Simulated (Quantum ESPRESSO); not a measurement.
# TlCl: valence-band photoemission, part 11 of 20

Aim: the valence spectrum of TlCl from He I to hard X-rays, and which orbitals make each feature.

Quantum ESPRESSO 7.5; DFT, PBE, plane waves, ultrasoft GBRV pseudopotentials, scalar-relativistic (the session's first sound run).

So far. Step 6 (With spin–orbit coupling: self-consistent run): The run ends at a pressure of 1.10 GPa. Step 10 (With PBEsol: self-consistent run): At this level the gap is 1.94 eV on the k-mesh of the self-consistent run, which can miss the band edges.

The database entry behind the starting cell differs from later determinations by our own check (0.1 to 0.3 % short, probably kX units), so it need not match the best structure at ambient conditions.

**12. Projected DOS and spectra**

Level of this step: DFT, PBEsol, plane waves, ultrasoft GBRV pseudopotentials, scalar-relativistic (Quantum ESPRESSO).

projwfc.x splits the states by atom and shell, which the spectra need, since each shell has its own cross section.

projwfc.in reads:

```
&projwfc
  prefix = 'pes'
  outdir = './tmp'
  filpdos = 'pes'
  ngauss = 0
  degauss = 0.00735
  DeltaE = 0.05
  Emin = -21.23
  Emax = 18.77
/
```

On the command line:

```console
> OMP_NUM_THREADS=1 mpirun -n 4 projwfc.x -nk 4 -in projwfc.in > projwfc.out
```

Output:

```text
[banner, memory and clock lines left out]
Program PROJWFC v.7.5 starts

          URL

     ./tmp/pes.save/

     IMPORTANT: XC functional enforced from input :
     Exchange-correlation= PBESOL
                           (   1   4  10   8   0   0   0)
     Any further DFT definition will be discarded
     Please, verify this is what you really want

     G-vector sticks info

     Check: negative core charge=   -0.000007

     negative rho (up, down):  6.721E-02 0.000E+00

     Gaussian broadening (read from input): ngauss,degauss=   0    0.007350

     Calling projwave ....

  Problem Sizes
  natomwfc =           13
  nbnd     =           18
  nkstot   =           84
  npwx     =         1647
  nkb      =           36

     Atomic states used for projection
     (read from pseudopotential files):

     state #   1: atom   1 (Tl ), wfc  1 (l=2 m= 1)
     state #   2: atom   1 (Tl ), wfc  1 (l=2 m= 2)
     state #   3: atom   1 (Tl ), wfc  1 (l=2 m= 3)
     state #   4: atom   1 (Tl ), wfc  1 (l=2 m= 4)
     state #   5: atom   1 (Tl ), wfc  1 (l=2 m= 5)
     state #   6: atom   1 (Tl ), wfc  2 (l=0 m= 1)
     state #   7: atom   1 (Tl ), wfc  3 (l=1 m= 1)
     state #   8: atom   1 (Tl ), wfc  3 (l=1 m= 2)
     state #   9: atom   1 (Tl ), wfc  3 (l=1 m= 3)
     state #  10: atom   2 (Cl ), wfc  1 (l=0 m= 1)
     state #  11: atom   2 (Cl ), wfc  2 (l=1 m= 1)
     state #  12: atom   2 (Cl ), wfc  2 (l=1 m= 2)
     state #  13: atom   2 (Cl ), wfc  2 (l=1 m= 3)

 k =   0.0000000000  0.0000000000  0.0000000000
==== e(   1) =    -8.50204 eV ====
     psi = 0.909*[#  10]+0.091*[#   6]
    |psi|^2 = 1.000
==== e(   2) =    -4.64201 eV ====
     psi = 0.500*[#   1]+0.500*[#   4]
    |psi|^2 = 1.000
==== e(   3) =    -4.64201 eV ====
     psi = 0.500*[#   1]+0.500*[#   4]
    |psi|^2 = 1.000
==== e(   4) =    -4.39375 eV ====
     psi = 0.333*[#   2]+0.333*[#   3]+0.333*[#   5]
    |psi|^2 = 1.000
==== e(   5) =    -4.39375 eV ====
     psi = 0.333*[#   2]+0.333*[#   3]+0.333*[#   5]
    |psi|^2 = 1.000
==== e(   6) =    -4.39375 eV ====
     psi = 0.333*[#   2]+0.333*[#   3]+0.333*[#   5]
    |psi|^2 = 1.000
==== e(   7) =     0.63153 eV ====
     psi = 0.909*[#   6]+0.091*[#  10]
    |psi|^2 = 0.999
==== e(   8) =     3.72360 eV ====
     psi = 0.309*[#  11]+0.309*[#  12]+0.309*[#  13]+0.024*[#   7]+0.024*[#   8]
          +0.024*[#   9]
    |psi|^2 = 0.999
==== e(   9) =     3.72360 eV ====
     psi = 0.309*[#  11]+0.309*[#  12]+0.309*[#  13]+0.024*[#   7]+0.024*[#   8]
          +0.024*[#   9]
    |psi|^2 = 0.999
==== e(  10) =     3.72360 eV ====
     psi = 0.309*[#  11]+0.309*[#  12]+0.309*[#  13]+0.024*[#   7]+0.024*[#   8]
          +0.024*[#   9]
    |psi|^2 = 0.999
==== e(  11) =    12.90347 eV ====

    |psi|^2 = 0.000
==== e(  12) =    12.90347 eV ====

    |psi|^2 = 0.000
==== e(  13) =    13.00575 eV ====
     psi = 0.307*[#   7]+0.307*[#   8]+0.307*[#   9]+0.024*[#  11]+0.024*[#  12]
          +0.024*[#  13]
    |psi|^2 = 0.995
==== e(  14) =    13.00575 eV ====
     psi = 0.307*[#   7]+0.307*[#   8]+0.307*[#   9]+0.024*[#  11]+0.024*[#  12]
          +0.024*[#  13]
    |psi|^2 = 0.995
==== e(  15) =    13.00575 eV ====
     psi = 0.307*[#   7]+0.307*[#   8]+0.307*[#   9]+0.024*[#  11]+0.024*[#  12]
          +0.024*[#  13]
    |psi|^2 = 0.995
==== e(  16) =    17.61176 eV ====

    |psi|^2 = 0.001
[...]
k =   0.0000000000  0.0000000000  0.0833333333
[...]
psi = 0.894*[#  10]+0.077*[#   6]+0.009*[#   7]+0.009*[#   8]+0.009*[#   9]

[...]
psi = 0.500*[#   1]+0.500*[#   4]
[...]
psi = 0.500*[#   1]+0.500*[#   4]
[...]
psi = 0.333*[#   2]+0.333*[#   3]+0.333*[#   5]
[...]
psi = 0.333*[#   2]+0.333*[#   3]+0.333*[#   5]
[...]
psi = 0.333*[#   2]+0.333*[#   3]+0.333*[#   5]
[...]
psi = 0.868*[#   6]+0.087*[#  10]+0.012*[#  11]+0.012*[#  12]+0.012*[#  13]
          +0.003*[#   7]+0.003*[#   8]+0.003*[#   9]
[...]
psi = 0.310*[#  11]+0.310*[#  12]+0.310*[#  13]+0.023*[#   7]+0.023*[#   8]
          +0.023*[#   9]
[...]
psi = 0.310*[#  11]+0.310*[#  12]+0.310*[#  13]+0.023*[#   7]+0.023*[#   8]
          +0.023*[#   9]
[...]
psi = 0.297*[#  11]+0.297*[#  12]+0.297*[#  13]+0.028*[#   7]+0.028*[#   8]
          +0.028*[#   9]+0.018*[#   6]+0.005*[#  10]
[...]
psi = 0.220*[#   7]+0.220*[#   8]+0.220*[#   9]+0.028*[#   6]+0.020*[#  11]
          +0.020*[#  12]+0.020*[#  13]+0.010*[#  10]
[...]
psi = 0.307*[#   7]+0.307*[#   8]+0.307*[#   9]+0.023*[#  11]+0.023*[#  12]
          +0.023*[#  13]
[...]
psi = 0.307*[#   7]+0.307*[#   8]+0.307*[#   9]+0.023*[#  11]+0.023*[#  12]
          +0.023*[#  13]
[...]
psi = 0.071*[#   7]+0.071*[#   8]+0.071*[#   9]+0.008*[#   6]+0.004*[#  11]
          +0.004*[#  12]+0.004*[#  13]+0.004*[#  10]
[...]
psi = 0.001*[#   7]+0.001*[#   8]+0.001*[#   9]
[...]
psi = 0.002*[#   7]+0.002*[#   8]+0.002*[#   9]
[...]
psi = 0.002*[#   7]+0.002*[#   8]+0.002*[#   9]
[...]
k =   0.0000000000  0.0000000000  0.1666666667
[...]
psi = 0.868*[#  10]+0.049*[#   6]+0.027*[#   7]+0.027*[#   8]+0.027*[#   9]

[...]
psi = 0.500*[#   1]+0.500*[#   4]
[...]
psi = 0.499*[#   1]+0.499*[#   4]
[...]
psi = 0.333*[#   2]+0.333*[#   3]+0.333*[#   5]
[...]
psi = 0.333*[#   2]+0.333*[#   3]+0.333*[#   5]
[...]
psi = 0.333*[#   2]+0.333*[#   3]+0.333*[#   5]
[...]
+0.007*[#   7]+0.007*[#   8]+0.007*[#   9]
[...]
+0.019*[#   9]
[...]
+0.019*[#   9]
[...]
+0.037*[#   8]+0.037*[#   9]+0.016*[#  10]
[...]
+0.024*[#  11]+0.024*[#  12]+0.024*[#  13]
[...]
+0.019*[#  13]
[...]
+0.019*[#  13]
[...]
psi = 0.003*[#   7]+0.003*[#   8]+0.003*[#   9]+0.001*[#  10]
[...]
psi = 0.006*[#   7]+0.006*[#   8]+0.006*[#   9]
[...]
psi = 0.006*[#   7]+0.006*[#   8]+0.006*[#   9]
[...]
k =   0.0000000000  0.0000000000  0.2500000000
[...]
psi = 0.500*[#   1]+0.500*[#   4]
[...]
+0.002*[#   3]+0.002*[#   5]
[...]
+0.001*[#  12]+0.001*[#  13]
[...]
+0.024*[#   8]+0.024*[#   9]+0.005*[#   1]+0.005*[#   4]
[...]
+0.041*[#   9]+0.019*[#  10]
[...]
+0.008*[#   8]+0.008*[#   9]
[...]
+0.047*[#  12]+0.047*[#  13]
[...]
+0.026*[#  13]+0.012*[#   6]
[...]
+0.001*[#  13]+0.001*[#   6]
[...]
+0.002*[#   4]+0.001*[#  11]+0.001*[#  12]+0.001*[#  13]
[...]
+0.034*[#   8]+0.034*[#   9]+0.027*[#  10]+0.002*[#   1]+0.002*[#   4]

[...]
+0.067*[#   9]+0.006*[#   6]+0.004*[#  10]+0.001*[#   1]+0.001*[#   4]

[...]
psi = 0.002*[#   6]
[...]
+0.003*[#   4]+0.001*[#  11]+0.001*[#  12]+0.001*[#  13]
[...]
+0.001*[#   6]+0.001*[#   7]+0.001*[#   8]+0.001*[#   9]
[...]
+0.037*[#   8]+0.037*[#   9]+0.008*[#  10]+0.003*[#   1]+0.003*[#   4]

[...]
+0.039*[#   8]+0.039*[#   9]+0.021*[#  10]+0.001*[#   1]+0.001*[#   4]

[...]
psi = 0.004*[#   6]
[...]
+0.015*[#   8]+0.015*[#   9]+0.007*[#  10]+0.005*[#   1]+0.005*[#   4]

[...]
psi = 0.498*[#   1]+0.498*[#   4]
[...]
psi = 0.498*[#   1]+0.498*[#   4]
[...]
psi = 0.498*[#   1]+0.498*[#   4]
[...]
psi = 0.498*[#   1]+0.498*[#   4]
[...]
+0.002*[#   6]+0.001*[#   7]+0.001*[#   8]+0.001*[#   9]
[...]
+0.028*[#   8]+0.028*[#   9]+0.028*[#  10]+0.002*[#   1]+0.002*[#   4]

[...]
+0.009*[#   9]+0.001*[#   6]+0.001*[#   2]+0.001*[#   3]+0.001*[#   5]

[...]
k =   0.0833333333  0.1666666667  0.4166666667
[...]
psi = 0.499*[#   1]+0.499*[#   4]
[...]
+0.029*[#   8]+0.029*[#   9]+0.008*[#  10]+0.004*[#   1]+0.004*[#   4]

[...]
+0.003*[#   9]+0.001*[#   2]+0.001*[#   3]+0.001*[#   5]
[...]
psi = 0.290*[#   7]+0.290*[#   8]+0.290*[#   9]+0.017*[#  11]+0.017*[#  12
[... cut ...]
  7]+0.236*[#   8]+0.236*[#   9]+0.089*[#  11]+0.089*[#  12]
[...]
k =   0.1666666667  0.1666666667  0.1666666667
[...]
psi = 0.497*[#   1]+0.497*[#   4]
[...]
psi = 0.497*[#   1]+0.497*[#   4]
[...]
k =   0.1666666667  0.1666666667  0.2500000000
[...]
+0.025*[#   9]+0.001*[#   2]+0.001*[#   3]+0.001*[#   5]
[...]
k =   0.1666666667  0.1666666667  0.3333333333
[...]
+0.002*[#   6]+0.001*[#   7]+0.001*[#   8]+0.001*[#   9]
[...]
+0.038*[#   8]+0.038*[#   9]+0.028*[#  10]+0.002*[#   1]+0.002*[#   4]

[...]
+0.014*[#   9]+0.002*[#   2]+0.002*[#   3]+0.002*[#   5]
[...]
k =   0.1666666667  0.1666666667  0.4166666667
[...]
+0.002*[#   6]+0.002*[#  10]
[...]
+0.006*[#  10]
[...]
+0.040*[#   8]+0.040*[#   9]+0.008*[#  10]+0.003*[#   1]+0.003*[#   4]

[...]
+0.004*[#   9]+0.002*[#   2]+0.002*[#   3]+0.002*[#   5]
[...]
+0.004*[#   8]+0.004*[#   9]
[...]
+0.004*[#  13]
[...]
psi = 0.001*[#   7]+0.001*[#   8]+0.001*[#   9]
[...]
psi = 0.007*[#   7]+0.007*[#   8]+0.007*[#   9]+0.006*[#   6]
[...]
psi = 0.002*[#   7]+0.002*[#   8]+0.002*[#   9]
[...]
psi = 0.003*[#   7]+0.003*[#   8]+0.003*[#   9]
[...]
k =   0.1666666667  0.1666666667 -0.5000000000
[...]
+0.003*[#   3]+0.003*[#   5]
[...]
psi = 0.500*[#   1]+0.500*[#   4]
[...]
+0.002*[#  13]
[...]
psi = 0.330*[#   2]+0.330*[#   3]+0.330*[#   5]+0.010*[#  10]
[...]
+0.002*[#   6]+0.001*[#  11]+0.001*[#  12]+0.001*[#  13]
[...]
+0.001*[#   6]
[...]
+0.040*[#   8]+0.040*[#   9]+0.004*[#   1]+0.004*[#   4]
[...]
+0.057*[#   9]+0.023*[#  10]
[...]
+0.002*[#   5]
[...]
+0.006*[#   8]+0.006*[#   9]
[...]
+0.065*[#  12]+0.065*[#  13]
[...]
psi = 0.315*[#   7]+0.315*[#   8]+0.315*[#   9]
[...]
+0.033*[#  12]+0.033*[#  13]
[...]
psi = 0.002*[#  11]+0.002*[#  12]+0.002*[#  13]
[...]
psi = 0.002*[#   7]+0.002*[#   8]+0.002*[#   9]+0.001*[#  10]
[...]
psi = 0.007*[#   7]+0.007*[#   8]+0.007*[#   9]+0.006*[#   6]
[...]
psi = 0.001*[#   7]+0.001*[#   8]+0.001*[#   9]
[...]
k =   0.1666666667  0.2500000000  0.2500000000
[...]
psi = 0.331*[#   2]+0.331*[#   3]+0.331*[#   5]+0.007*[#  10]
[...]
+0.024*[#   9]+0.001*[#   6]+0.001*[#   2]+0.001*[#   3]+0.001*[#   5]

[...]
psi = 0.250*[#  11]+0.250*[#  12]+0.250*[#  13]+0.246*[#   6]
[...]
+0.021*[#  11]+0.021*[#  12]+0.021*[#  13]
[...]
+0.049*[#  13]
[...]
+0.017*[#  11]+0.017*[#  12]+0.017*[#  13]
[...]
psi = 0.006*[#   6]+0.004*[#   7]+0.004*[#   8]+0.004*[#   9]
[...]
psi = 0.011*[#   7]+0.011*[#   8]+0.011*[#   9]
[...]
+0.001*[#  13]
[...]
k =   0.1666666667  0.2500000000  0.3333333333
[...]
+0.003*[#   3]+0.003*[#   5]+0.003*[#   6]
[...]
+0.002*[#  11]+0.002*[#  12]+0.002*[#  13]
[...]
psi = 0.338*[#   1]+0.338*[#   4]+0.107*[#   2]+0.107*[#   3]+0.107*[#   5]

[...]
psi = 0.330*[#   2]+0.330*[#   3]+0.330*[#   5]+0.009*[#  10]
    |psi|^2 = 1.000
==== e(   7) =     0.52458 eV ====
     psi = 0.598*[#   6]+0.077*[#  11]+0.077*[#  12]+0.077*[#  13]+0.047*[#   7]
          +0.047*[#   8]+0.047*[#   9]+0.026*[#  10]
    |psi|^2 = 0.999
==== e(   8) =     2.97725 eV ====
     psi = 0.270*[#  11]+0.270*[#  12]+0.270*[#  13]+0.058*[#   7]+0.058*[#   8]
          +0.058*[#   9]+0.005*[#   6]+0.004*[#  10]
    |psi|^2 = 0.998
==== e(   9) =     3.70552 eV ====
     psi = 0.315*[#  11]+0.315*[#  12]+0.315*[#  13]+0.014*[#   7]+0.014*[#   8]
          +0.014*[#   9]+0.002*[#   2]+0.002*[#   3]+0.002*[#   5]+0.002*[#   6]

    |psi|^2 = 0.995
==== e(  10) =     4.56036 eV ====
     psi = 0.301*[#   6]+0.228*[#  11]+0.228*[#  12]+0.228*[#  13]+0.003*[#   7]
          +0.003*[#   8]+0.003*[#   9]
    |psi|^2 = 0.996
==== e(  11) =     9.28083 eV ====
     psi = 0.253*[#   7]+0.253*[#   8]+0.253*[#   9]+0.051*[#  10]+0.041*[#  11]
          +0.041*[#  12]+0.041*[#  13]+0.034*[#   6]
    |psi|^2 = 0.967
==== e(  12) =    10.09435 eV ====
     psi = 0.284*[#   7]+0.284*[#   8]+0.284*[#   9]+0.036*[#  11]+0.036*[#  12]
          +0.036*[#  13]
    |psi|^2 = 0.961
==== e(  13) =    11.45446 eV ====
     psi = 0.276*[#   7]+0.276*[#   8]+0.276*[#   9]+0.052*[#   6]+0.024*[#  11]
          +0.024*[#  12]+0.024*[#  13]+0.015*[#  10]
    |psi|^2 = 0.969
==== e(  14) =    15.04828 eV ====
     psi = 0.002*[#  11]+0.002*[#  12]+0.002*[#  13]
    |psi|^2
```

Wall time 1.2 s (4 MPI ranks of Arm Neoverse V1, shared host).

Numbers from this step:

```yaml
gap_from_the_dos_mesh: 1.941 eV
share_of_occupied_states_in_no_projected_shell: 0.0014 of the occupied states in the window
```

Side by side:

```
                  quantity  this run  base run  difference
gap from the DOS mesh (eV)     1.941     2.083      -0.142
```

One result that differs is the gap from the DOS mesh, 1.94 eV against 2.08 eV.

(Part 11 of 20 ends here.)

[Logs are printed without paths, hosts, clocks, repeated set-up lines and the standing remarks that a program may print on its own settings, such as how far it seeks lower states.]

[Hosts, paths, dates, database ids (printed as entryN), source tags and the programs' standing remarks are cut or masked in the printed files.]

[Maps of the electrostatic potential energy from the unnamed code leave out the sawtooth potential of an applied field or a dipole correction, so their vacuum need not be flat; work functions include it.]

[Peak lists hold at most the 14 tallest peaks of each spectrum; further lines can be left out.]
